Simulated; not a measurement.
**Angle-resolved view of bilayer Nb2CS2**

Wanted: the bands by layer, the work function or ionisation potential, and valence spectra of bilayer Nb2CS2.

Program: an electronic-structure code. Level of theory: DFT, PBEsol, plane-wave PAW, default files, scalar-relativistic, in the first sound run; inputs show where later runs differ. Results are calculated unless marked as measured.

## Step 1: Starting point

The cell holds 10 atoms: 4 S, 4 Nb and 2 C. Its edges and angles: a = 3.269 Å, b = 3.269 Å, c = 29.239 Å, α = 90.0°, β = 90.0°, γ = 120.0°. It derives from Nb2CS2. How the cell was made: sheets cut from a layered crystal; 2 sheets. Regions: L1, 1 atom (1 S); L2, 1 atom (1 Nb); L3, 1 atom (1 C); rest, 7 atoms (3 Nb, 3 S and 1 C). Vacuum lies along c.

## Step 2: Relaxing the atoms

The cut or typed positions aren't at rest, and spectra shift with geometry, so the relaxation comes first. A dispersion term is on, which sets the spacing of the sheets.

input.yaml reads:

```yaml
crystal:
  lattice:
    - [3.269, 0.0, 0.0]
    - [-1.6345, 2.831037045, 0.0]
    - [0.0, 0.0, 29.239302]
  atoms:
    - { symbol: S, position: [0.666666667, 0.333333333, 0.743495929] }
    - { symbol: Nb, position: [0.333333333, 0.666666667, 0.687372017] }
    - { symbol: C, position: [0.0, 0.0, 0.64615602] }
    - { symbol: Nb, position: [0.666666667, 0.333333333, 0.604940022] }
    - { symbol: S, position: [0.333333333, 0.666666667, 0.548816111] }
    - { symbol: S, position: [0.666666667, 0.333333333, 0.451183889] }
    - { symbol: Nb, position: [0.333333333, 0.666666667, 0.395059978] }
    - { symbol: C, position: [0.0, 0.0, 0.35384398] }
    - { symbol: Nb, position: [0.666666667, 0.333333333, 0.312627983] }
    - { symbol: S, position: [0.333333333, 0.666666667, 0.256504071] }
kpoints:
  mp_grid: { grid: [6, 6, 1] }
scf:
  occupations: { method: fermi_dirac, width: 0.02 }
  n_extra_bands: 10
hamiltonian:
  xc: pbesol
  pseudopotentials: { kind: paw }
  dispersion: d3bj
output:
  forces: true
  write_potential: true
  volumetric_format: []
relax:
  f_tol: 0.03
  max_steps: 45
```

Started as:

```console
> dft run input.yaml --threads 2 --pin off --max-ram 6144MiB --backend cpu --events-out ev --progress --plain --runs-dir out
```

Numbers of over 12 decimals in the logs are rounded to 6 here.

The program printed:

```text
scf.n_extra_bands = 10 over 42 filled bands (N_el = 84.0): the run solves 52 bands
Engine: dft, aarch64-unknown-linux-gnu
Pseudopotentials: kind: paw
Pseudopotential: S, paw, valence charge 6, recommended cutoff 420 eV (normal), S.paw
Pseudopotential: Nb, paw, valence charge 13, recommended cutoff 420 eV (normal), Nb.paw
Pseudopotential: C, paw, valence charge 4, recommended cutoff 420 eV (normal), C.paw
Functional definition: PBEsol
  exchange = pbesol_x
  correlation = pbesol_c
Crystal: 10 atoms, lattice volume = 270.600 Å³
Basis set: ecut = 420 eV, 5389 PW (Γ), exchange–correlation on 48×48×400 points (8 copies of the dense FFT grid, shifted against one another)
Bands: 52, of which v1, the nominal top of the filled ones, is band 42 counted from 1 (41 counted from 0)
Symmetry: 12 space group operations
Space group: P-3m1 (ITA 164), of the structure as read, at distance tolerance 6.5e-5 Å
k-points: 7 of 36
Non-local potential: S, projectors of the file, l = 0: 2, l = 1: 2, l = 2: 2
Non-local potential: Nb, projectors of the file, l = 0: 3, l = 1: 2, l = 2: 2, l = 3: 1
Non-local potential: C, projectors of the file, l = 0: 2, l = 1: 2, l = 2: 1
PAW form: soft (Blöchl's): semilocal exchange-correlation on the pseudo side does not see the compensation charge
PAW frozen core: S, regenerated for the run's functional, and the local potential with it (the file was generated under x = pbe(κ = 0.804, μ = 0.219515), c = pbe(β = 0.066725))
PAW frozen core: Nb, regenerated for the run's functional, and the local potential with it (the file was generated under x = pbe(κ = 0.804, μ = 0.219515), c = pbe(β = 0.066725))
PAW frozen core: C, regenerated for the run's functional, and the local potential with it (the file was generated under x = pbe(κ = 0.804, μ = 0.219515), c = pbe(β = 0.066725))
PAW one-centre angular grid: S, 110 points (default); XC on 64 Gauss nodes
PAW one-centre angular grid: Nb, 590 points (default); XC on 64 Gauss nodes
PAW one-centre angular grid: C, 110 points (default); XC on 64 Gauss nodes
Initial density: superposition of atomic densities (neutral atoms: chi_scale 0, normalization atom), corrected by the library's trained network
Initial wavefunctions: pseudopotential atomic-orbital guess
Functional: x = pbesol(κ = 0.804, μ = 0.123457), c = pbesol(β = 0.046)
SCF iter   1: F=—  HF=-22028.011946 eV  |F-HF|=—  |Δ(HF+E_count)|=         —  Δρ=5.25e-3  dr2=1.31e-1  ethr=1.77e-3  ⟨swp⟩=9.0  Hψ=1830  notcnv=0
preconditioner: auto → LDOS  [insulator: Δε(μ)=0.065 eV  Ē_g=7.323 eV  σ=0.020 eV  W_gap=0.67  n_scr=38 (ndim 8)  ℏωp=16.3 eV  f_vac=0.409  D(μ)=6.45/eV (n_scr^D=18)  ε∞_Penn≈5.9  β→1.0]
SCF iter   2: F=—  HF=-22027.998674 eV  |F-HF|=—  |Δ(HF+E_count)|=   1.33e-2  Δρ=2.37e-3  dr2=2.00e-2  ethr=1.56e-4  ⟨swp⟩=2.0  Hψ=622  notcnv=0  defer=32
SCF iter   3: F=—  HF=-22027.995094 eV  |F-HF|=—  |Δ(HF+E_count)|=   3.58e-3  Δρ=6.87e-4  dr2=4.17e-3  ethr=2.39e-5  ⟨swp⟩=2.7  Hψ=560  notcnv=0  defer=32
SCF iter   4: F=—  HF=-22027.994656 eV  |F-HF|=—  |Δ(HF+E_count)|=   4.38e-4  Δρ=2.07e-4  dr2=6.21e-4  ethr=4.96e-6  ⟨swp⟩=2.0  Hψ=492  notcnv=0  defer=32
SCF iter   5: F=—  HF=-22027.994620 eV  |F-HF|=—  |Δ(HF+E_count)|=   3.67e-5  Δρ=4.98e-5  dr2=7.15e-5  ethr=7.39e-7  ⟨swp⟩=2.0  Hψ=444  notcnv=0  defer=32
SCF iter   6: F=-22027.994612 eV  HF=-22027.994621 eV  |F-HF|=9.58e-6  |Δ(HF+E_count)|=   1.55e-6  Δρ=2.24e-5  dr2=1.03e-5  ethr=2.68e-8  ⟨swp⟩=13.1  Hψ=3789  notcnv=0
SCF 1 converged in 6 iterations: F = -22027.994612 eV  dr2 = 1.03e-5
  greatest PAW one-centre occupation: 0.998 electrons in one spin orbital (limit 2), on the Nb atom at site 8 (counted from 0), in its partial waves of l = 0
relax step   1: F+E_penalty+E_count = -22027.99461152 eV  Δ(F+E_penalty+E_count) = +0.000e0 eV  max|allowed force component| = 5.858e-1 eV/Å  Δτ_max = 0.0000 Å  (6 SCF iters, dr2 threshold 2.25e-5 eV, accepted)
Initial density: handed on by an earlier stage of this run
Initial wavefunctions: those handed on with the density
iter 1 solved again at ethr=8.95e-4 eV; its pass at ethr=3.10e-3 eV (dr2=7.52e-1 eV) is discarded
SCF iter   1: F=—  HF=-22028.113737 eV  |F-HF|=—  |Δ(HF+E_count)|=         —  Δρ=1.32e-2  dr2=7.64e-1  ethr=8.95e-4  ⟨swp⟩=1.3  Hψ=1549  notcnv=0  defer=17
preconditioner: auto → LDOS  [metal: Δε(μ)=0.016 eV  Ē_g=7.508 eV  σ=0.020 eV  W_gap=0.19  n_scr=38 (ndim 8)  ℏωp=16.3 eV  f_vac=0.424  D(μ)=10.09/eV (n_scr^D=102)  β→1.0]
SCF iter   2: F=—  HF=-22028.021245 eV  |F-HF|=—  |Δ(HF+E_count)|=   9.25e-2  Δρ=5.37e-3  dr2=2.96e-1  ethr=8.95e-4  ⟨swp⟩=2.4  Hψ=601  notcnv=0  defer=17
SCF iter   3: F=—  HF=-22027.993410 eV  |F-HF|=—  |Δ(HF+E_count)|=   2.78e-2  Δρ=2.67e-3  dr2=9.05e-2  ethr=3.52e-4  ⟨swp⟩=2.9  Hψ=605  notcnv=0  defer=23
SCF iter   4: F=—  HF=-22027.986192 eV  |F-HF|=—  |Δ(HF+E_count)|=   7.22e-3  Δρ=1.53e-3  dr2=4.13e-2  ethr=1.08e-4  ⟨swp⟩=3.1  Hψ=661  notcnv=0  defer=30
SCF iter   5: F=—  HF=-22027.983161 eV  |F-HF|=—  |Δ(HF+E_count)|=   3.03e-3  Δρ=4.52e-4  dr2=7.87e-3  ethr=4.92e-5  ⟨swp⟩=1.9  Hψ=389  notcnv=0  defer=31
SCF iter   6: F=—  HF=-22027.982621 eV  |F-HF|=—  |Δ(HF+E_count)|=   5.40e-4  Δρ=1.85e-4  dr2=8.91e-4  ethr=9.37e-6  ⟨swp⟩=2.0  Hψ=402  notcnv=0  defer=32
SCF iter   7: F=—  HF=-22027.982584 eV  |F-HF|=—  |Δ(HF+E_count)|=   3.73e-5  Δρ=7.40e-5  dr2=1.56e-4  ethr=1.06e-6  ⟨swp⟩=2.1  Hψ=459  notcnv=0  defer=32
SCF iter   8: F=-22027.982572 eV  HF=-22027.982576 eV  |F-HF|=4.38e-6  |Δ(HF+E_count)|=   7.56e-6  Δρ=3.03e-5  dr2=6.63e-6  ethr=2.55e-8  ⟨swp⟩=12.3  Hψ=3494  notcnv=0
SCF 2 converged in 8 iterations: F = -22027.982572 eV  dr2 = 6.63e-6
relax step   2: F+E_penalty+E_count = -22027.98257208 eV  Δ(F+E_penalty+E_count) = +1.204e-2 eV  max|allowed force component| = 9.060e-1 eV/Å  Δτ_max = 0.1902 Å  (8 SCF iters, dr2 threshold 2.14e-5 eV, rejected (line search))
SCF iter   1: F=—  HF=-22028.116468 eV  |F-HF|=—  |Δ(HF+E_count)|=         —  Δρ=7.01e-3  dr2=2.23e-1  ethr=2.43e-3  ⟨swp⟩=4.0  Hψ=751  notcnv=0  defer=32
preconditioner: auto → LDOS  [metal: Δε(μ)=0.043 eV  Ē_g=7.484 eV  σ=0.020 eV  W_gap=0.48  n_scr=38 (ndim 8)  ℏωp=16.3 eV  f_vac=0.415  D(μ)=8.37/eV (n_scr^D=64)  β→1.0]
SCF iter   2: F=—  HF=-22028.082992 eV  |F-HF|=—  |Δ(HF+E_count)|=   3.35e-2  Δρ=2.51e-3  dr2=7.00e-2  ethr=2.66e-4  ⟨swp⟩=2.9  Hψ=634  notcnv=0  defer=32
SCF iter   3: F=—  HF=-22028.076261 eV  |F-HF|=—  |Δ(HF+E_count)|=   6.73e-3  Δρ=1.05e-3  dr2=1.56e-2  ethr=8.34e-5  ⟨swp⟩=3.0  Hψ=570  notcnv=0  defer=32
SCF iter   4: F=—  HF=-22028.075289 eV  |F-HF|=—  |Δ(HF+E_count)|=   9.71e-4  Δρ=5.27e-4  dr2=5.32e-3  ethr=1.86e-5  ⟨swp⟩=2.3  Hψ=554  notcnv=0  defer=32
SCF iter   5: F=—  HF=-22028.074874 eV  |F-HF|=—  |Δ(HF+E_count)|=   4.15e-4  Δρ=1.42e-4  dr2=6.34e-4  ethr=6.33e-6  ⟨swp⟩=2.0  Hψ=412  notcnv=0  defer=32
SCF iter   6: F=—  HF=-22028.074882 eV  |F-HF|=—  |Δ(HF+E_count)|=   7.51e-6  Δρ=6.05e-5  dr2=9.57e-5  ethr=7.55e-7  ⟨swp⟩=2.0  Hψ=457  notcnv=0  defer=32
SCF iter   7: F=—  HF=-22028.074528 eV  |F-HF|=—  |Δ(HF+E_count)|=   3.53e-4  Δρ=2.39e-5  dr2=9.72e-6  ethr=1.14e-7  ⟨swp⟩=2.0  Hψ=482  notcnv=0  defer=32
SCF iter   8: F=—  HF=-22028.074528 eV  |F-HF|=—  |Δ(HF+E_count)|=   1.83e-7  Δρ=6.83e-6  dr2=3.62e-7  ethr=1.16e-8  ⟨swp⟩=2.1  Hψ=476  notcnv=0  defer=32
SCF iter   9: F=-22028.074528 eV  HF=-22028.074528 eV  |F-HF|=5.40e-9  |Δ(HF+E_count)|=   1.64e-7  Δρ=1.96e-6  dr2=2.34e-8  ethr=1.19e-10  ⟨swp⟩=11.0  Hψ=2853  notcnv=0
SCF 3 converged in 9 iterations: F = -22028.074528 eV  dr2 = 2.34e-8
relax step   3: F+E_penalty+E_count = -22028.07452830 eV  Δ(F+E_penalty+E_count) = -7.992e-2 eV  max|allowed force component| = 8.213e-2 eV/Å  Δτ_max = 0.0920 Å  (9 SCF iters, accepted)
[...]
relax step   4: F+E_penalty+E_count = -22028.09748686 eV  Δ(F+E_penalty+E_count) = -2.296e-2 eV  max|allowed force component| = 8.482e-2 eV/Å  Δτ_max = 0.0955 Å  (9 SCF iters, accepted)
[...]
relax step   5: F+E_penalty+E_count = -22028.09767543 eV  Δ(F+E_penalty+E_count) = -1.886e-4 eV  max|allowed force component| = 2.106e-1 eV/Å  Δτ_max = 0.0466 Å  (7 SCF iters, accepted)
[...]
relax step   6: F+E_penalty+E_count = -22028.10148428 eV  Δ(F+E_penalty+E_count) = -3.809e-3 eV  max|allowed force component| = 1.491e-2 eV/Å  Δτ_max = 0.0207 Å  (5 SCF iters, dr2 threshold 4.44e-5 eV, accepted)
iter 1 solved again at ethr=8.73e-9 eV; its pass at ethr=3.10e-3 eV (dr2=7.34e-6 eV) is discarded
SCF iter   1: F=—  HF=-22028.101403 eV  |F-HF|=—  |Δ(HF+E_count)|=         —  Δρ=1.92e-5  dr2=7.34e-6  ethr=8.73e-9  ⟨swp⟩=1.0  Hψ=896  notcnv=0  defer=30
preconditioner: auto → LDOS  [insulator: Δε(μ)=0.070 eV  Ē_g=7.496 eV  σ=0.020 eV  W_gap=0.71  n_scr=38 (ndim 8)  ℏωp=16.3 eV  f_vac=0.426  D(μ)=5.87/eV (n_scr^D=18)  ε∞_Penn≈5.7  β→1.0]
SCF iter   2: F=—  HF=-22028.101491 eV  |F-HF|=—  |Δ(HF+E_count)|=   8.78e-5  Δρ=1.41e-5  dr2=9.98e-7  ethr=8.73e-9  ⟨swp⟩=2.0  Hψ=493  notcnv=0  defer=30
SCF iter   3: F=—  HF=-22028.101491 eV  |F-HF|=—  |Δ(HF+E_count)|=   1.72e-7  Δρ=5.86e-6  dr2=4.06e-7  ethr=1.19e-9  ⟨swp⟩=2.7  Hψ=680  notcnv=0  defer=30
SCF iter   4: F=-22028.101491 eV  HF=-22028.101491 eV  |F-HF|=4.04e-8  |Δ(HF+E_count)|=   8.37e-9  Δρ=1.69e-6  dr2=4.89e-8  ethr=1.19e-10  ⟨swp⟩=9.3  Hψ=2920  notcnv=0
SCF 7 converged in 4 iterations: F = -22028.101491 eV  dr2 = 4.89e-8
relax step   7: F+E_penalty+E_count = -22028.10149063 eV  Δ(F+E_penalty+E_count) = -6.345e-6 eV  max|allowed force component| = 1.502e-2 eV/Å  Δτ_max = 0.0000 Å  (4 SCF iters, accepted)
NSCF: frozen V_eff on 7 k-points
the band table was solved once a step of the walk had ended and its energy, with any forces and stress, was formed, with the checks that follow a solve (2137 applications of the Hamiltonian). They found nothing against the state; the energy, forces and stress were not computed again (output.eigenvalues in the input reference)
WARN: The output density's exchange-correlation potential varies sharply where the density is thin. Do not read a vacuum level from v_tot or v_xc, or from such a field of the output density. On a cell that repeats whose density bears no net charge and no dipole along the vacuum's axis use v_es (v_loc + v_h of the components); under efield.dipole_correction with no amplitude use v_es + v_field, which holds any externa [...]
SCF converged after 4 iterations
Free energy (F): -22028.101491 eV
Harris-Foulkes:  -22028.101491 eV  (|F-HF|=4.04e-8)
Internal energy: -22028.093356 eV  (E = F + TS)
E sigma→0 (E₀):  -22028.097423 eV
Entropy (-TS):   -0.008134 eV (-0.813 meV/atom)
Fermi energy:    4.670423 eV
--- Per-component energies (eV) ---
  E_band       = -1074.485569
  E_kinetic    = 2185.822642
  E_local      = -79720.416492  (includes V_loc(G=0)·N_el)
  E_nonlocal   = 645.778053
  E_hartree    = 38801.152198
  E_xc         = -1182.659288
  E_vxc        = -1324.505272  (∫ρ·V_xc dr)
  E_paw        = -14594.562989  (= ΣΔE_a)
  E_vpaw       = -463.425077  (= ΣTr[D̂ρ^β])
  E_aug_tail   = 0.000044  (compensation charges beyond the density's cutoff)
  E_ewald      = 31839.389023
  E_disp       = -3.641381  (pairwise vdW)
  E_core_change = 1.044834  (= ΣΔE_core)
  E_smearing   = -0.008134  (= −TS)
  E_closure    = -0.000000  (closes the sum)
  Σ components = -22028.101491   (vs F -22028.101491, Δ=0.00e0)
--- Forces (eV/Å), atoms counted from 1 ---
  atom   1  S      0.00000000    -0.00000000    -0.00330695
  atom   2  Nb     0.00000000     0.00000000     0.00730286
  atom   3  C     -0.00000000    -0.00000000    -0.01501573
  atom   4  Nb     0.00000000    -0.00000000     0.01166338
  atom   5  S     -0.00000000     0.00000000     0.00934407
  atom   6  S      0.00000000    -0.00000000    -0.00934407
  atom   7  Nb    -0.00000000     0.00000000    -0.01166338
  atom   8  C      0.00000000     0.00000000     0.01501573
  atom   9  Nb     0.00000000    -0.00000000    -0.00730286
  atom  10  S      0.00000000     0.00000000     0.00330695
  max |Σ_I F_I| component: 8.67e-19 eV/Å
--- Band table (eV; the first three rows and the last of 7) ---
  k-point 0: bands = [... 38 lower, 4.0208, 4.0208, 4.7046, 4.7332, 4.7332, 4.8514, 4.8514, 5.1489, ... 6 higher]
  k-point 1: bands = [... 38 lower, 3.3837, 3.5831, 3.8223, 3.9924, 5.2219, 5.3245, 5.5703, 5.8992, ... 6 higher]
  k-point 2: bands = [... 38 lower, 2.9458, 3.2044, 3.3131, 3.4647, 6.0393, 6.0653, 6.2919, 6.3906, ... 6 higher]
  k-point 6: bands = [... 38 lower, 2.0816, 2.0816, 5.4560, 5.6858, 5.6858, 5.7116, 5.7116, 5.7718, ... 6 higher]
--- Relaxed structure (7 steps of the walk, 6 accepted, 0 SCFs on fresh bases) ---
  F+E_penalty+E_count = -22028.10149063 eV   max|allowed force component| = 1.502e-2 eV/Å
  atoms:
    - { symbol: S, position: [0.666667, 0.333333, 0.735227] }
    - { symbol: Nb, position: [0.333333, 0.666667, 0.679860] }
    - { symbol: C, position: [-6.970447982212061e-18, 0, 0.640077] }
    - { symbol: Nb, position: [0.666667, 0.333333, 0.599856] }
    - { symbol: S, position: [0.333333, 0.666667, 0.544780] }
    - { symbol: S, position: [0.666667, 0.333333, 0.455220] }
    - { symbol: Nb, position: [0.333333, 0.666667, 0.400144] }
    - { symbol: C, position: [6.970447982212192e-18, 0, 0.359923] }
    - { symbol: Nb, position: [0.666667, 0.333333, 0.320140] }
    - { symbol: S, position: [0.333333, 0.666667, 0.264773] }
```

The job ended after 17 s (2 threads of Arm Neoverse V2, shared host; peak memory 0.56 GiB; 34 s of CPU time).

Step by step:

| step | energy less that of the first step (eV) | largest force component (eV/Å) |
| --- | --- | --- |
| 1 | 0.0000 | 0.5858 |
| 2 | 0.0120 | 0.9060 |
| 3 | -0.0799 | 0.0821 |
| 4 | -0.1029 | 0.0848 |
| 5 | -0.1031 | 0.2106 |
| 6 | -0.1069 | 0.0149 |
| 7 | -0.1069 | 0.0150 |

Relaxation step 2 was tried and not accepted.

Forces are held to the 12 operations that the run works with; a distortion that breaks them can't arise in this run.

The atoms that moved most (Å):

| atom | dx | dy | dz | length |
| --- | --- | --- | --- | --- |
| S10 | 0.000 | 0.000 | 0.242 | 0.242 |
| S1 | 0.000 | 0.000 | -0.242 | 0.242 |
| Nb9 | 0.000 | 0.000 | 0.220 | 0.220 |
| Nb2 | 0.000 | 0.000 | -0.220 | 0.220 |
| C3 | 0.000 | 0.000 | -0.178 | 0.178 |
| C8 | 0.000 | 0.000 | 0.178 | 0.178 |
| Nb4 | 0.000 | 0.000 | -0.149 | 0.149 |
| Nb7 | 0.000 | 0.000 | 0.149 | 0.149 |

Numbers from this step:

| Quantity | Value |
| --- | --- |
| free energy | -22028.1015 eV |
| energy at zero smearing | -22028.0974 eV |
| smearing term TS | 0.008134 eV |
| Fermi energy | 4.670 eV |
| symmetry operations | 12 |
| work function, upper face | 5.830 eV |
| work function, lower face | 5.830 eV |

The relaxation ends 11 meV an atom lower, with a largest force component of 0.015 eV/Å.

(Part 1 of 4 ends here.)

[Logs are printed without paths, hosts, clocks, repeated set-up lines and the standing remarks that a program may print on its own settings, such as how far it seeks lower states.]

[Hosts, paths, dates, database ids (printed as entryN), source tags and the programs' standing remarks are cut or masked in the printed files.]

[Maps of the electrostatic potential energy from the program leave out the sawtooth potential of an applied field or a dipole correction, so their vacuum need not be flat; work functions include it.]
